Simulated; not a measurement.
## MgCo3C (Pm-3m): Grüneisen parameters

Wanted: mode Grüneisen parameters of MgCo3C (Pm-3m).

Calculated with an electronic-structure code; DFT PBEsol, scalar-relativistic, plane waves, PAW; PAW set soft_1.

## 1. Starting point

It takes space group Pm-3m (No. 221, cubic). Conventional cell: a = 3.728 Å, b = 3.728 Å, c = 3.728 Å, α = 90.00°, β = 90.00°, γ = 90.00°. Nearest to Mg lie 12 Co at 2.64 Å. Nearest to Co lie 2 C at 1.86 Å and 8 Co at 2.64 Å and 4 Mg at 2.64 Å. Nearest to C lie 6 Co at 1.86 Å. Farther neighbours are not listed.

## 2. The dispersion

The cell comes from relaxations at this level that are not shown. Stability and thermal properties need the whole zone. Linear response on a 2×2×2 q mesh gives force constants as far as a supercell of that size would.

input.yaml reads:

```yaml
crystal:
  lattice:
    - [3.7277790564, 0.0, 0.0]
    - [0.0, 3.7277790564, 0.0]
    - [0.0, 0.0, 3.7277790564]
  atoms:
    - { symbol: Mg, position: [0.0, 0.0, 0.0] }
    - { symbol: Co, position: [0.0, 0.5, 0.5], spin: 0.38 }
    - { symbol: Co, position: [0.5, 0.0, 0.5], spin: 0.38 }
    - { symbol: Co, position: [0.5, 0.5, 0.0], spin: 0.38 }
    - { symbol: C, position: [0.5, 0.5, 0.5] }
kpoints:
  mp_grid: { grid: [12, 12, 12] }
hamiltonian:
  xc: pbesol
  pseudopotentials: { kind: paw, paw: { folder: soft_1 }, xc_functional: pbe }
scf:
  occupations: { method: gaussian, width: 0.15 }
output:
  eigenvalues: true
  populations: true
magnetization:
  spin_polarized: true
phonons:
  method: dfpt
  qmesh: [2, 2, 2]
  temperatures: { t_max: 1000, t_step: 50 }
  qpath:
    path:
      - [[0.0, 0.0, 0.0], [0.0, 0.5, 0.0], [0.5, 0.5, 0.0], [0.0, 0.0, 0.0], [0.5, 0.5, 0.5], [0.0, 0.5, 0.0]]
      - [[0.5, 0.5, 0.5], [0.5, 0.5, 0.0]]
    npoints: 10
```

On the command line:

```sh
dft run input.yaml --threads 4 --pin off --max-ram 10240MiB --backend cpu --events-out ev --progress --plain --runs-dir out
```

Numbers of over 12 decimals in the logs are rounded to 6 here.

Log:

```text
Engine: dft, aarch64-unknown-linux-gnu
Pseudopotentials: kind: paw
Pseudopotential: Mg, paw, valence charge 10, recommended cutoff 420 eV (normal), soft_1/Mg.paw
Pseudopotential: Co, paw, valence charge 17, recommended cutoff 420 eV (normal), soft_1/Co.paw
Pseudopotential: C, paw, valence charge 4, recommended cutoff 420 eV (normal), soft_1/C.paw
Functional definition: PBEsol
  exchange = pbesol_x
  correlation = pbesol_c
Crystal: 5 atoms, lattice volume = 51.802 Å³
Basis set: ecut = 420 eV, 1021 PW (Γ), exchange–correlation on 50×50×50 points (8 copies of the dense FFT grid, shifted against one another)
Bands: 40, of which v1, the nominal top of the filled ones, is band 33 counted from 1 (32 counted from 0)
Symmetry: 48 space group operations
Space group: Pm-3m (ITA 221), of the structure as read, at distance tolerance 3.7e-5 Å
Magnetic group: BNS 221.92 (UNI 1594), of the structure as read, at distance tolerance 3.7e-5 Å
k-points: 84 of 1728
Non-local potential: Mg, projectors of the file, l = 0: 3, l = 1: 2, l = 2: 1
Non-local potential: Co, projectors of the file, l = 0: 3, l = 1: 2, l = 2: 3, l = 3: 1
Non-local potential: C, projectors of the file, l = 0: 2, l = 1: 2, l = 2: 1
PAW form: soft (Blöchl's): semilocal exchange-correlation on the pseudo side does not see the compensation charge
PAW frozen core: Mg, regenerated for the run's functional, and the local potential with it (the file was generated under x = pbe(κ = 0.804, μ = 0.219515), c = pbe(β = 0.066725))
PAW frozen core: Co, regenerated for the run's functional, and the local potential with it (the file was generated under x = pbe(κ = 0.804, μ = 0.219515), c = pbe(β = 0.066725))
PAW frozen core: C, regenerated for the run's functional, and the local potential with it (the file was generated under x = pbe(κ = 0.804, μ = 0.219515), c = pbe(β = 0.066725))
PAW one-centre angular grid: Mg, 110 points (default); XC on 64 Gauss nodes
PAW one-centre angular grid: Co, 590 points (default); XC on 64 Gauss nodes
PAW one-centre angular grid: C, 110 points (default); XC on 64 Gauss nodes
Initial density: superposition of atomic densities (chi_scale 0.1, normalization cell, long waves kept (reshape's long-wave potential 0.01 eV rms))
Starting moments: Σ|m| = 1.14 μB on 3 of 5 sites
Initial wavefunctions: pseudopotential atomic-orbital guess
Functional: x = pbesol(κ = 0.804, μ = 0.123457), c = pbesol(β = 0.046)
SCF 1 converged in 13 iterations: F = -17438.273050 eV  dr2 = 4.97e-9
  greatest PAW one-centre occupation: 1.001 electrons in one spin orbital (limit 2), on the Co atom at site 2 (counted from 0), in its partial waves of l = 1
a single point of the input's cell can leave the moments in the input for a lower state (scf.lower_state_search): this run first made a single point of its cell. This run's own SCFs start from the density of the state that the single point found, with the moments in the input. The single point stayed on the moments in the input.
Initial density: read from a saved state, or passed on in memory by an earlier SCF of this step, an earlier step, the calling program or the single point that the run made first
Stability of the state it starts from, as read at its close in the collinear treatment: not read negative (Ritz values of 1 − χ₀K, real part plus size of imaginary part, from 0.78 to 0.88, by its mixing steps under the symmetry group of the SCF that read it); its run was given moments
Starting moments: Σ|m| = 1.14 μB on 3 of 5 sites; this step starts from the density that it was given
iter 1 solved again at ethr=8.50e-8 eV; its pass at ethr=3.10e-3 eV (dr2=5.53e-5 eV) is discarded
SCF iter   1: F=—  HF=-17438.273048 eV  |F-HF|=—  |Δ(HF+E_count)|=         —  Δρ=5.48e-7 (↑5.48e-7 ↓4.61e-7)  dr2=3.52e-10  dr2_m=4.05e-12  M=0.984 μB ∫|m|=1.251 μB  β_m=0.65  ethr=8.50e-8  ⟨swp⟩=3.0  Hψ=41469  notcnv=0
eigensolver tolerance schedule: the retry pair's looser diagonalisation over-reported the residual by 157006.90 of it (diagonalisation noise at an unbounded share of the residual, at the tolerance the schedule requests for it); recorded, not acted on — ethr = c·dr2/N_el stays at c = 1.0e-1
preconditioner: auto → none  [metal: Δε(μ)=0.004 eV  Ē_g=7.167 eV  σ=0.150 eV  W_gap=0.01  n_scr=6 (ndim 8)  ℏωp=29.6 eV  f_vac=0.000  D(μ)=3.15/eV (n_scr^D=26)]
SCF iter   2: F=—  HF=-17438.273050 eV  |F-HF|=—  |Δ(HF+E_count)|=   1.31e-6  Δρ=7.38e-7 (↑7.37e-7 ↓7.38e-7)  dr2=1.21e-9  dr2_m=2.09e-13  M=0.984 μB ∫|m|=1.251 μB  β_m=0.30  ethr=1.00e-12  ⟨swp⟩=4.1  Hψ=20504  notcnv=0
SCF iter   3: F=—  HF=-17438.273050 eV  |F-HF|=—  |Δ(HF+E_count)|=  2.04e-10  Δρ=5.27e-7 (↑5.09e-7 ↓5.27e-7)  dr2=4.10e-10  dr2_m=1.27e-13  M=0.984 μB ∫|m|=1.251 μB  β_m=0.65  ethr=1.00e-12  ⟨swp⟩=2.0  Hψ=7419  notcnv=0
SCF iter   4: F=—  HF=-17438.273050 eV  |F-HF|=—  |Δ(HF+E_count)|=  7.28e-11  Δρ=3.14e-7 (↑3.14e-7 ↓2.27e-7)  dr2=1.10e-10  dr2_m=1.65e-12  M=0.984 μB ∫|m|=1.251 μB  β_m=0.56  ethr=1.00e-12  ⟨swp⟩=2.0  Hψ=9218  notcnv=0
SCF iter   5: F=—  HF=-17438.273050 eV  |F-HF|=—  |Δ(HF+E_count)|=  5.46e-11  Δρ=3.43e-7 (↑3.34e-7 ↓3.43e-7)  dr2=1.55e-10  dr2_m=4.93e-14  M=0.984 μB ∫|m|=1.251 μB  β_m=0.54  ethr=1.00e-12  ⟨swp⟩=2.0  Hψ=9053  notcnv=0
SCF iter   6: F=—  HF=-17438.273050 eV  |F-HF|=—  |Δ(HF+E_count)|=  1.09e-11  Δρ=1.27e-7 (↑1.00e-7 ↓1.27e-7)  dr2=1.78e-11  dr2_m=1.28e-13  M=0.984 μB ∫|m|=1.251 μB  β_m=0.77  ethr=1.00e-12  ⟨swp⟩=1.0  Hψ=6724  notcnv=0
SCF iter   7: F=—  HF=-17438.273050 eV  |F-HF|=—  |Δ(HF+E_count)|=  7.28e-12  Δρ=6.56e-8 (↑6.09e-8 ↓6.56e-8)  dr2=5.33e-12  dr2_m=3.45e-15  M=0.984 μB ∫|m|=1.251 μB  β_m=0.83  ethr=1.00e-12  ⟨swp⟩=1.0  Hψ=6720  notcnv=0
SCF iter   8: F=-17438.273050 eV  HF=-17438.273050 eV  |F-HF|=1.09e-11  |Δ(HF+E_count)|=    0.00e0  Δρ=2.17e-8 (↑2.00e-8 ↓2.17e-8)  dr2=6.27e-13  dr2_m=4.01e-16  M=0.984 μB ∫|m|=1.251 μB  ethr=1.00e-12  ⟨swp⟩=4.0  Hψ=27923  notcnv=0
SCF 2 converged in 8 iterations: F = -17438.273050 eV  dr2 = 6.27e-13
  greatest PAW one-centre occupation: 1.001 electrons in one spin orbital (limit 2), on the Co atom at site 3 (counted from 0), in its partial waves of l = 1
iter 1 solved again at ethr=1.83e-7 eV; its pass at ethr=3.10e-3 eV (dr2=1.19e-4 eV) is discarded
SCF iter   1: F=—  HF=-17438.273051 eV  |F-HF|=—  |Δ(HF+E_count)|=         —  Δρ=1.34e-6 (↑1.34e-6 ↓1.33e-6)  dr2=2.54e-9  dr2_m=8.07e-13  M=0.984 μB ∫|m|=1.251 μB  β_m=0.30  ethr=1.83e-7  ⟨swp⟩=3.0  Hψ=40450  notcnv=0
eigensolver tolerance schedule: the retry pair's looser diagonalisation over-reported the residual by 46859.54 of it (diagonalisation noise at an unbounded share of the residual, at the tolerance the schedule requests for it); recorded, not acted on — ethr = c·dr2/N_el stays at c = 1.0e-1
preconditioner: auto → Kerker (q_TF=auto, 2.833 Å⁻¹)  [metal: Δε(μ)=0.004 eV  Ē_g=7.167 eV  σ=0.150 eV  W_gap=0.01  n_scr=18 (ndim 8)  ℏωp=29.6 eV  f_vac=0.000  D(μ)=3.15/eV (n_scr^D=26)]
spin=Collinear: Kerker preconditioning applied to the charge; magnetization (m = ρ↑ − ρ↓) channel mixes plain (no charge-response kernel on spin).
SCF iter   2: F=—  HF=-17438.273050 eV  |F-HF|=—  |Δ(HF+E_count)|=   1.23e-6  Δρ=1.13e-6 (↑1.13e-6 ↓1.08e-6)  dr2=1.56e-9  dr2_m=4.54e-13  M=0.984 μB ∫|m|=1.251 μB  β_m=0.23  ethr=3.91e-12  ⟨swp⟩=3.4  Hψ=18313  notcnv=0
SCF iter   3: F=—  HF=-17438.273050 eV  |F-HF|=—  |Δ(HF+E_count)|=  1.71e-10  Δρ=5.18e-7 (↑5.18e-7 ↓4.97e-7)  dr2=3.36e-10  dr2_m=6.48e-14  M=0.984 μB ∫|m|=1.251 μB  β_m=0.32  ethr=2.39e-12  ⟨swp⟩=1.0  Hψ=6726  notcnv=0
SCF iter   4: F=—  HF=-17438.273050 eV  |F-HF|=—  |Δ(HF+E_count)|=  3.64e-11  Δρ=2.52e-7 (↑2.52e-7 ↓2.45e-7)  dr2=8.42e-11  dr2_m=1.24e-14  M=0.984 μB ∫|m|=1.251 μB  β_m=0.29  ethr=1.00e-12  ⟨swp⟩=1.0  Hψ=6720  notcnv=0
SCF iter   5: F=—  HF=-17438.273050 eV  |F-HF|=—  |Δ(HF+E_count)|=  3.64e-12  Δρ=1.53e-7 (↑1.53e-7 ↓1.51e-7)  dr2=3.30e-11  dr2_m=6.50e-15  M=0.984 μB ∫|m|=1.251 μB  β_m=0.64  ethr=1.00e-12  ⟨swp⟩=1.0  Hψ=6720  notcnv=0
SCF iter   6: F=—  HF=-17438.273050 eV  |F-HF|=—  |Δ(HF+E_count)|=  3.64e-12  Δρ=1.32e-7 (↑1.32e-7 ↓1.30e-7)  dr2=2.44e-11  dr2_m=5.97e-15  M=0.984 μB ∫|m|=1.251 μB  β_m=0.44  ethr=1.00e-12  ⟨swp⟩=1.0  Hψ=6720  notcnv=0
SCF iter   7: F=—  HF=-17438.273050 eV  |F-HF|=—  |Δ(HF+E_count)|=  3.64e-12  Δρ=1.18e-7 (↑1.18e-7 ↓1.17e-7)  dr2=1.97e-11  dr2_m=5.33e-15  M=0.984 μB ∫|m|=1.251 μB  β_m=0.25  ethr=1.00e-12  ⟨swp⟩=1.0  Hψ=6720  notcnv=0
SCF iter   8: F=—  HF=-17438.273050 eV  |F-HF|=—  |Δ(HF+E_count)|=  3.64e-12  Δρ=8.73e-8 (↑8.73e-8 ↓8.68e-8)  dr2=1.08e-11  dr2_m=3.53e-15  M=0.984 μB ∫|m|=1.251 μB  β_m=0.14  ethr=1.00e-12  ⟨swp⟩=1.0  Hψ=6720  notcnv=0
SCF iter   9: F=-17438.273050 eV  HF=-17438.273050 eV  |F-HF|=7.28e-12  |Δ(HF+E_count)|=  3.64e-12  Δρ=5.46e-8 (↑5.42e-8 ↓5.46e-8)  dr2=4.17e-12  dr2_m=1.85e-15  M=0.984 μB ∫|m|=1.251 μB  ethr=1.00e-12  ⟨swp⟩=2.0  Hψ=9692  notcnv=0
SCF 3 converged in 9 iterations: F = -17438.273050 eV  dr2 = 4.17e-12
phonons: the bands overlap, so this run is a metal and interpolates without the dipole-dipole term. If the crystal is really an insulator or semiconductor, its LO-TO splitting is missing
NSCF: frozen V_eff on 84 k-points
NSCF: frozen V_eff on 343 k-points
DFPT response loops at q = (0, 0, 0) (fractional): preconditioner auto → Kerker (q_TF=auto, 2.833 Å⁻¹) (partly filled bands, converged f_vac=0.000); β = 1.00, the filter's whole step (`scf.mixing.beta` (0.30) is not read by the response loops under this deck's `scf.mixing.preconditioner`; to damp them name `kerker` or `kerker_dos`, under which they read `scf.mixing.beta`, and type it under 1.00, their step now; both keys bind the ground state too); Broyden in place of MSR1
NSCF: frozen V_eff on 686 k-points
DFPT response loops at q = (0, 0, -0.5) (fractional): mixed as the last ones told, above
NSCF: frozen V_eff on 686 k-points
DFPT response loops at q = (0, -0.5, -0.5) (fractional): mixed as the last ones told, above
NSCF: frozen V_eff on 686 k-points
DFPT response loops at q = (-0.5, -0.5, -0.5) (fractional): mixed as the last ones told, above
SCF converged after 8 iterations
Magnetization: 0.9844 μB (32.9922 up, 32.0078 down)
Absolute magnetization: 1.2508 μB (∫|ρ↑−ρ↓|, with the PAW one-centre terms)
Spin contamination: 0.0123 ħ² per cell (⟨S²⟩ above its minimum at these occupations)
Per-site moments (μB) at R_I (Å): [(-0.019963, 1.087324), (0.349681, 0.768854), (0.349681, 0.768854), (0.349681, 0.768854), (-0.031703, 0.768854)]
Free energy (F): -17438.273050 eV
Harris-Foulkes:  -17438.273050 eV  (|F-HF|=1.09e-11)
Internal energy: -17438.237626 eV  (E = F + TS)
E sigma→0 (E₀):  -17438.255338 eV
Entropy (-TS):   -0.035423 eV (-7.085 meV/atom)
Fermi energy:    15.520249 eV
--- Per-component energies (eV) ---
  E_band       = -1100.522013
  E_kinetic    = 1044.623574
  E_local      = -10442.816902  (includes V_loc(G=0)·N_el)
  E_nonlocal   = 1535.840171
  E_hartree    = 4469.457052
  E_xc         = -351.710618
  E_vxc        = -452.067379  (∫ρ·V_xc dr)
  E_paw        = -5009.510011  (= ΣΔE_a)
  E_vpaw       = -1725.015449  (= ΣTr[D̂ρ^β])
  E_aug_tail   = -0.000231  (compensation charges beyond the density's cutoff)
  E_ewald      = -8684.765883
  E_core_change = 0.645222  (= ΣΔE_core)
  E_smearing   = -0.035423  (= −TS)
  E_closure    = -0.000000  (closes the sum)
  Σ components = -17438.273050   (vs F -17438.273050, Δ=0.00e0)
--- Band table (eV; the first three rows and the last of 168) ---
  k-point 0 ↑: bands = [... 29 lower, 14.6215, 14.6215, 15.3587, 15.3587, 15.3587, 15.5399, 20.0802, 21.2846, ... 3 higher]
  k-point 1 ↑: bands = [... 29 lower, 14.6248, 14.6248, 15.3588, 15.4065, 15.4065, 15.5099, 20.1074, 20.8037, ... 3 higher]
  k-point 2 ↑: bands = [... 29 lower, 14.6283, 14.6283, 15.3589, 15.4211, 15.5484, 15.5484, 20.1892, 20.4033, ... 3 higher]
  k-point 83 ↓: bands = [... 29 lower, 14.6961, 15.2608, 15.2608, 15.8731, 15.8731, 15.8731, 17.9421, 17.9421, ... 3 higher]
--- Phonons (Γ-DFPT): 4 representative perturbations + reference (Σ response iterations 12) ---
  ASR residual: 2.999e-5 → 0.000e0 eV/Å²; symmetrization residual: 1.649e-6 eV/Å²
  ASR residual per site (eV/Å²): 3.00e-5 1.32e-5 1.32e-5 1.32e-5 1.30e-5
  Γ frequencies (cm⁻¹): 0.00 0.00 0.00 166.34 166.34 166.34 209.55 209.55 209.55 319.55 319.55 319.55 617.68 617.68 617.68
--- Phonons (arbitrary-q DFPT): 4 irreducible q on the 2×2×2 mesh ---
  q = [0.0000, 0.0000, 0.0000] (star 1, of the zone-centre solve; hermiticity 1.61e-7, symmetrization 1.63e-12): -0.00 -0.00 0.00 166.34 166.34 166.34 209.55 209.55 209.55 319.55 319.55 319.55 617.68 617.68 617.68
  q = [0.0000, 0.0000, -0.5000] (star 3, 9 solved perturbations in 2646 linear systems a pass and spin channel, the states on 343 of 1728 k-point pairs; hermiticity 1.83e-7, symmetrization 1.12e-11): 136.40 136.40 160.44 160.44 181.18 201.27 203.99 203.99 295.82 311.58 311.58 321.96 614.15 614.15 744.84
  q = [0.0000, -0.5000, -0.5000] (star 3, 9 solved perturbations in 2646 linear systems a pass and spin channel, the states on 343 of 1728 k-point pairs; hermiticity 1.48e-7, symmetrization 1.12e-11): 147.88 154.79 154.79 175.28 192.42 192.42 209.98 278.87 296.40 312.21 312.21 369.05 611.68 747.62 747.62
  q = [-0.5000, -0.5000, -0.5000] (star 1, 4 solved perturbations in 931 linear systems a pass and spin channel, the states on 343 of 1728 k-point pairs; hermiticity 5.15e-8, symmetrization 1.09e-11): 144.59 144.59 144.59 150.17 150.17 150.17 283.88 283.88 324.92 324.92 324.92 403.70 756.70 756.70 756.70
  sum rule: each row above includes the acoustic sum rule's correction from the zone centre's row sums; it moved no ω² by more than (0.58 cm⁻¹)²
  mesh force constants: q→R imaginary residual 5.13e-18; ASR residual 2.999e-5 → 0.000e0 eV/Å²; symmetrization residual 1.776e-14 eV/Å²
  interpolated dispersion: 62 rows × 15 modes
  density of states and harmonic sums: on the 18×18×18 q-mesh, interpolated from the force constants of a 2×2×2 supercell (no non-analytic term)
  largest difference from the sums on the solved wave vectors: F 4.80e-2 eV, S 8.03e-5 and C_V 3.22e-5 eV/K
  zero-point energy: 0.294932 eV/cell   skipped modes (ω ≤ 0): 3   left out of the sums: 3.43e-5 of the cell's modes: C_V's classical limit lies that fraction below 3 k_B per atom; for a crystal, a wire or a layer, F and S can be off by more, and a phonons.interpolated_qmesh denser along its periods is the remedy for the sampling
--- Löwdin populations: 5 sites ---
  site symbol       q [e]    m [muB]
     0     Mg      8.9388    -0.0108
     1     Co     16.7179     0.3695
     2     Co     16.7179     0.3695
     3     Co     16.7179     0.3695
     4      C      5.0052    -0.0527
  spilling = 0.013882 (of n_electrons = 65.000000)
```

The job ended after 14 min (4 threads of Arm Neoverse V2, shared host; peak memory 3.7 GiB; 53 min of CPU time).

Numbers from this step:

| Property | Result |
| --- | --- |
| magnetization | 0.9844 μB |
| absolute magnetization | 1.251 μB |
| site moments | -0.01996, 0.3497, 0.3497, 0.3497, -0.03170 μB |
| volume per atom | 10.36 Å³ |
| gap on the k-mesh | 0 eV |
| sum-rule residual before enforcement | 3.00e-5 eV/Å² |
| lowest frequency on the path | 0 cm⁻¹ |
| point group | m-3m |
| highest frequency on the path or at a solved wavevector | 756.7 cm⁻¹ |
| mean frequency | 317.2 cm⁻¹ |
| Debye temperature (second moment) | 691 K |
| logarithmic mean frequency | 269.7 cm⁻¹ |
| highest optical mode at the zone centre (no LO-TO term) | 617.7 cm⁻¹ |
| lowest optical zone-centre mode | 166.3 cm⁻¹ |
| lowest mode on the q mesh (acoustic modes at Γ apart) | 136.4 cm⁻¹ |
| zero-point energy per atom | 58.99 meV |

Frequencies (cm⁻¹) solved at each irreducible wavevector; negative means imaginary. Frequencies by wavevector, by row:

| q in reciprocal lattice units | star | mode 1 | mode 2 | mode 3 | mode 4 | mode 13 | mode 14 | mode 15 |
| --- | --- | --- | --- | --- | --- | --- | --- | --- |
| 0 0 0 | 1 | 0 | 0 | 0 | 166.3 | 617.7 | 617.7 | 617.7 |
| 0 0 -0.5 | 3 | 136.4 | 136.4 | 160.4 | 160.4 | 614.1 | 614.1 | 744.8 |
| 0 -0.5 -0.5 | 3 | 147.9 | 154.8 | 154.8 | 175.3 | 611.7 | 747.6 | 747.6 |
| -0.5 -0.5 -0.5 | 1 | 144.6 | 144.6 | 144.6 | 150.2 | 756.7 | 756.7 | 756.7 |

Symmetry leaves 4 wavevectors to solve. The lowest mode among them, the acoustic zeros apart, lies at q = (0, 0, -0.5) and is real, 136 cm⁻¹.

## 3. Relaxing at another volume, volume ratio 0.97

The volume is scaled by 0.97 and held; symmetry leaves nothing to relax, so this is a single point. The modes can then be followed against volume.

input.yaml, the sections that differ from step 2:

```yaml
crystal:
  lattice:
    - [3.6901221479, 0.0, 0.0]
    - [0.0, 3.6901221479, 0.0]
    - [0.0, 0.0, 3.6901221479]
  atoms:
    - { symbol: Mg, position: [0.0, 0.0, 0.0] }
    - { symbol: Co, position: [0.0, 0.5, 0.5], spin: 0.38 }
    - { symbol: Co, position: [0.5, 0.0, 0.5], spin: 0.38 }
    - { symbol: Co, position: [0.5, 0.5, 0.0], spin: 0.38 }
    - { symbol: C, position: [0.5, 0.5, 0.5] }
output:
  forces: true
  stress: true
  eigenvalues: true
  populations: true
# kpoints, hamiltonian, scf, magnetization: as in step 2
# phonons: removed
```

Log:

```text
[...]
Crystal: 5 atoms, lattice volume = 50.248 Å³
Basis set: ecut = 420 eV, 1021 PW (Γ), exchange–correlation on 50×50×50 points (8 copies of the dense FFT grid, shifted against one another)
Bands: 40, of which v1, the nominal top of the filled ones, is band 33 counted from 1 (32 counted from 0)
Symmetry: 48 space group operations
[...]
k-point 83 ↓: bands = [... 29 lower, 15.2479, 15.8288, 15.8288, 16.4615, 16.4615, 16.4615, 18.6374, 18.6374, ... 3 higher]
--- Löwdin populations: 5 sites ---
  site symbol       q [e]    m [muB]
     0     Mg      8.9341    -0.0095
     1     Co     16.7229     0.3506
     2     Co     16.7229     0.3506
     3     Co     16.7229     0.3506
     4      C      4.9999    -0.0490
  spilling = 0.013805 (of n_electrons = 65.000000)
[key lines of the parts left out:]
SCF converged after 13 iterations
Magnetization: 0.9377 μB (32.9688 up, 32.0312 down)
Free energy (F): -17438.239816 eV
Fermi energy:    16.104081 eV
P = ⅓ Tr σ = 7.0435 GPa (70.435 kbar)
```

It took 7.5 s on 4 threads; peak memory 0.57 GiB.

This step gave:

```yaml
magnetization: 0.9377 μB
absolute_magnetization: 1.182 μB
site_moments: -0.01829, 0.3307, 0.3307, 0.3307, -0.02928 μB
pressure: 7.044 GPa
volume_per_atom: 10.05 Å³
```

The cell carries a net spin moment of 0.94 μB and an absolute one of 1.18 μB.

[end of part 1 of 2]

[Logs are printed without paths, hosts, clocks, repeated set-up lines and the standing remarks that a program may print on its own settings, such as how far it seeks lower states.]

[Hosts, paths, dates, database ids (printed as entryN), source tags and the programs' standing remarks are cut or masked in the printed files.]
